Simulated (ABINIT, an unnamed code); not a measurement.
# LiF (P6_3mc): G0W0 on several meshes in ABINIT, part 2 of 2

How does the mesh move the gap of LiF (P6_3mc)?

ABINIT 10.8.3.22 (patched build); LDA and many-body steps on it, plane waves. Known limits of the many-body steps: not at the basis limit; coarse k mesh.

So far. Step 4 (3×3×2): The gap on the mesh goes from 7.63 eV to 12.23 eV, a correction of +4.60 eV. Step 5 (Empty states on the mesh, 3×3×4 mesh, 39 bands): On this mesh the gap is 7.629 eV.

## 6. Screening, 3×3×4 mesh, 35 bands, screening to 114.3 eV

This step: RPA screening on LDA, plane waves, norm-conserving pseudopotentials.

File run.abi:

```
acell 3*1.0 Angstrom
rprim 
  3.060939817494 -0.000000000024 0.000000000000
  -1.530469908727 2.650851641417 0.000000000000
  0.000000000000 0.000000000000 4.807324570000
ntypat 2
znucl 3 9
natom 4
typat 1 1 2 2
xred 
  0.333333333333 0.666666666667 0.381154260000
  0.666666666667 0.333333333333 0.881154260000
  0.333333333333 0.666666666667 0.993843740000
  0.666666666667 0.333333333333 0.493843740000
pp_dirpath "pseudos"
pseudos "Li.upf, F.upf"
ecut 36
ngkpt 3 3 4
nshiftk 1
shiftk 0 0 0
kptopt 1
chksymbreak 0
istwfk *1
occopt 1
irdwfk 1
optdriver 3
nband 35
ecuteps 4.2
inclvkb 2
awtr 1
symchi 1
indata_prefix "in"
outdata_prefix "out"
tmpdata_prefix "tmp"
```

Command:

```
$ abinit run.abi > log
```

Numbers of over 12 decimals in the logs are rounded to 6 here.

What it wrote:

```text
.Version 10.8.3.22 of ABINIT. v10.8.2 released Aug 2026.

 Symmetries : space group P6_3 m c (#186); Bravais hP (primitive hexag.)
[... echo of the input left out ...]
== DATASET  1 ==================================================================
-   mpi_nproc: 1, omp_nthreads: -1 (-1 if OMP is not activated)

--- !DatasetInfo
iteration_state: {dtset: 1, }
dimensions: {natom: 4, nkpt: 9, mband: 35, nsppol: 1, nspinor: 1, nspden: 1, mpw: 2730, }
cutoff_energies: {ecut:  36.0, pawecutdg:  -1.0, }
electrons: {nelect:   2.00000000E+01, charge:   0.00000000E+00, occopt:   1.00000000E+00, tsmear:   1.00000000E-02, }

 SCREENING: Calculation of the susceptibility and dielectric matrices

 Based on a program developped by R.W. Godby, V. Olevano, G. Onida, and L. Reining.
 Incorporated in ABINIT by V. Olevano, G.-M. Rignanese, and M. Torrent.
.Using double precision arithmetic ; gwpc =  8

[... cell and pseudopotentials left out ...]
--------------------------------------------------------------------------------

 ==== K-mesh for the wavefunctions ====
 Number of points in the irreducible wedge :     9
[... list of points left out ...]
 Together with 12 symmetry operations and time-reversal symmetry
 yields    36 points in the full Brillouin Zone.

 ==== Q-mesh for the screening function ====
 Number of points in the irreducible wedge :     9
[... list of points left out ...]
 Together with 12 symmetry operations and time-reversal symmetry
 yields    36 points in the full Brillouin Zone.

 setmesh: FFT mesh size selected  =    20x   20x   36
          total number of points  =        14400

 vcoul_init : cutoff-mode = AUXILIARY_FUNCTION
 q-points for optical limit:   1
     1)      0.000010    0.000020    0.000030

- screening: taking advantage of time-reversal symmetry
- Maximum band index for partially occupied states nbvw = 10
- Remaining bands to be divided among processors   nbcw = 25
- Number of bands treated by each node ~25

 Number of electrons calculated from density =   20.0000; Expected =   20.0000
 average of density, n =  0.075978
 r_s =    1.4647
 omega_plasma =   26.5889 [eV]

 calculating chi0 at frequencies [eV] :
  1    0.000000E+00    0.000000E+00
  2    0.000000E+00    2.658891E+01

--------------------------------------------------------------------------------
  q-point number  1        q = ( 0.000000, 0.000000, 0.000000) [r.l.u.]
--------------------------------------------------------------------------------
[... chi0 elements left out ...]
 For q-point:  0.000010 0.000020 0.000030
  dielectric constant =   1.8565
  dielectric constant without local fields =   1.9356

  Average fulfillment of the sum rule on Im[epsilon] for q-point    1 :     32.65  [%]
[... wings left out ...]
  q-point number  2        q = ( 0.333333, 0.000000, 0.000000) [r.l.u.]
--------------------------------------------------------------------------------
[... chi0 elements left out ...]
  Average fulfillment of the sum rule on Im[epsilon] for q-point    2 :     40.51  [%]

 [... 7 further q-points ...]
```

This step gave:

| Quantity | Value |
| --- | --- |
| ε∞ with local fields, on this mesh, along the program's q direction | 1.857 |
| the same without local fields | 1.936 |
| plasma frequency | 26.59 eV |
| plane waves in the screening matrix | 111 |

## 7. 3×3×4

This step: G0W0 on LDA, plane waves, norm-conserving pseudopotentials.

run.abi: that of step 6 with these lines changed.

```diff
@@ -25,8 +25,15 @@
 irdwfk 1
-optdriver 3
+optdriver 4
 nband 35
+gwcalctyp 0
+ecutsigx 36
+symsigma 1
+nkptgw 1
+kptgw 
+  0.0000000000 0.0000000000 0.0000000000
+bdgw 
+  8 12
 ecuteps 4.2
-inclvkb 2
-awtr 1
-symchi 1
+irdscr 1
+ppmodel 1
 indata_prefix "in"
```

Command:

```
$ abinit run.abi > log
```

What it wrote:

```text
.Version 10.8.3.22 of ABINIT. v10.8.2 released Aug 2026.

 Symmetries : space group P6_3 m c (#186); Bravais hP (primitive hexag.)
[... echo of the input left out ...]
== DATASET  1 ==================================================================
-   mpi_nproc: 1, omp_nthreads: -1 (-1 if OMP is not activated)

--- !DatasetInfo
iteration_state: {dtset: 1, }
dimensions: {natom: 4, nkpt: 9, mband: 35, nsppol: 1, nspinor: 1, nspden: 1, mpw: 2730, }
cutoff_energies: {ecut:  36.0, pawecutdg:  -1.0, }
electrons: {nelect:   2.00000000E+01, charge:   0.00000000E+00, occopt:   1.00000000E+00, tsmear:   1.00000000E-02, }

 SIGMA: Calculation of the GW corrections

 Based on a program developped by R.W. Godby, V. Olevano, G. Onida, and L. Reining.
 Incorporated in ABINIT by V. Olevano, G.-M. Rignanese, and M. Torrent.
.Using double precision arithmetic ; gwpc =  8

[... cell and pseudopotentials left out ...]
--------------------------------------------------------------------------------

 ==== K-mesh for the wavefunctions ====
 Number of points in the irreducible wedge :     9
[... list of points left out ...]
 Together with 12 symmetry operations and time-reversal symmetry
 yields    36 points in the full Brillouin Zone.

 ==== Q-mesh for screening function ====
 Number of points in the irreducible wedge :     9
[... list of points left out ...]
 Together with 12 symmetry operations and time-reversal symmetry
 yields    36 points in the full Brillouin Zone.

 vcoul_init : cutoff-mode = AUXILIARY_FUNCTION
 q-points for optical limit:   1
     1)      0.000010    0.000020    0.000030
 setmesh: FFT mesh size selected  =    27x   27x   50
          total number of points  =        36450

 Number of electrons calculated from density =   20.0000; Expected =   20.0000
[...]
number of q-points in IBZ                           9
 number of symmetry operations                      12
 number of k-points in BZ                           36
 number of q-points in BZ                           36
 number of frequencies for dSigma/dE                 9
 frequency step for dSigma/dE [eV]                0.25
 number of omega for Sigma on real axis              0
 max omega for Sigma on real axis  [eV]           0.00
 zcut for avoiding poles [eV]                     0.10

 EPSILON^-1 parameters (SCR file):
 dimension of the eps^-1 matrix on file            111
 dimension of the eps^-1 matrix used               111
 number of plane-waves for wavefunctions          2719
 number of bands                                    35
 number of q-points in IBZ                           9
 number of frequencies                               2
 number of real frequencies                          1
 number of imag frequencies                          1

 matrix elements of self-energy operator (all in [eV])

 Perturbative Calculation

--- !SelfEnergy_ee
iteration_state: {dtset: 1, }
kpoint     : [   0.000,    0.000,    0.000, ]
spin       : 1
KS_gap     :    7.629
QP_gap     :   12.115
Delta_QP_KS:    4.486
data: !SigmaeeData |
     Band     E0 <VxcDFT>   SigX SigC(E0)      Z dSigC/dE  Sig(E)    E-E0       E
        8  -2.904 -22.386 -29.888   4.722   0.829  -0.206 -24.691  -2.305  -5.208
        9  -2.904 -22.386 -29.888   4.722   0.829  -0.206 -24.691  -2.305  -5.208
       10  -2.751 -22.529 -29.904   4.726   0.828  -0.207 -24.724  -2.194  -4.945
       11   4.878  -9.848  -4.968  -2.341   0.903  -0.108  -7.556   2.292   7.169
       12   9.090 -12.247  -6.709  -2.220   0.886  -0.129  -9.308   2.939  12.029

== END DATASET(S) ==============================================================
================================================================================

 -outvars: echo values of variables after computation  --------
           etotal      0.0000000000E+00
            nband          35
             nkpt           9
          spgroup         186
 [... the other variables as echoed above ...]

 Calculation completed.
```

Numbers from this step:

* G0W0 gap on the points computed: 12.11 eV
* starting gap on the mesh: 7.629 eV
* k of the valence top: 0, 0, 0
* k of the conduction bottom: 0, 0, 0
* Z at the valence top: 0.828
* Z at the conduction bottom: 0.903
* least direct G0W0 gap on the computed points: 12.11 eV

Against G0W0 in ABINIT (3×3×2 mesh, 35 bands, screening to 114.3 eV, Godby-Needs plasmon pole), the gap moves by −0.111 eV.

## 8. The runs together

| run | mesh | bands | screening cutoff (eV) | DFT gap (eV) | gap on the mesh (eV) | direct (eV) | ε∞ used |
| --- | --- | --- | --- | --- | --- | --- | --- |
| 3×3×2 | 3×3×2 | 35 | 114.3 | 7.629 | 12.225 | 12.225 | 1.86 |
| 3×3×4 | 3×3×4 | 35 | 114.3 | 7.629 | 12.114 | 12.114 | 1.86 |

## 9. What came out

```json
{
  "3×3×2": "12.225 eV",
  "3×3×4": "12.114 eV",
  "known limits": "not at the basis limit; coarse k mesh"
}
```

In words: 3×3×4: −0.111 eV against 3×3×2. Bands and cutoff are finite, so the gap is not at the basis limit. The miss can reach some tenths of an eV and take either sign; the mesh is an error of its own. In the G0W0 runs levels were corrected at 1 k point alone, so a gap called «on the mesh» is the least over those, and an edge elsewhere would be missed. The 3×3×2 mesh is coarse for this cell, which bears on the long-range parts of exchange and screening.

[Paths, hosts, dates, memory and timing lines, banners, echoed tables and standing remarks are left out of the program output.]

[Logs are printed without paths, hosts, clocks, repeated set-up lines and the standing remarks that a program may print on its own settings, such as how far it seeks lower states.]

[Runs of the session that timed out or met a known fault of the program may be left out.]

[Hosts, paths, dates, database ids (printed as entryN), source tags and the programs' standing remarks are cut or masked in the printed files.]

[G0W0 gaps are taken among the corrected bands and points alone; a level outside them can change the order at an edge.]

[Where the unnamed code stands beside ABINIT at settings called matched, ABINIT's density can come from a denser mesh and the files from another edition; pairs whose starting gaps differed by over 0.03 eV were left out, so agreement reads better than it is.]
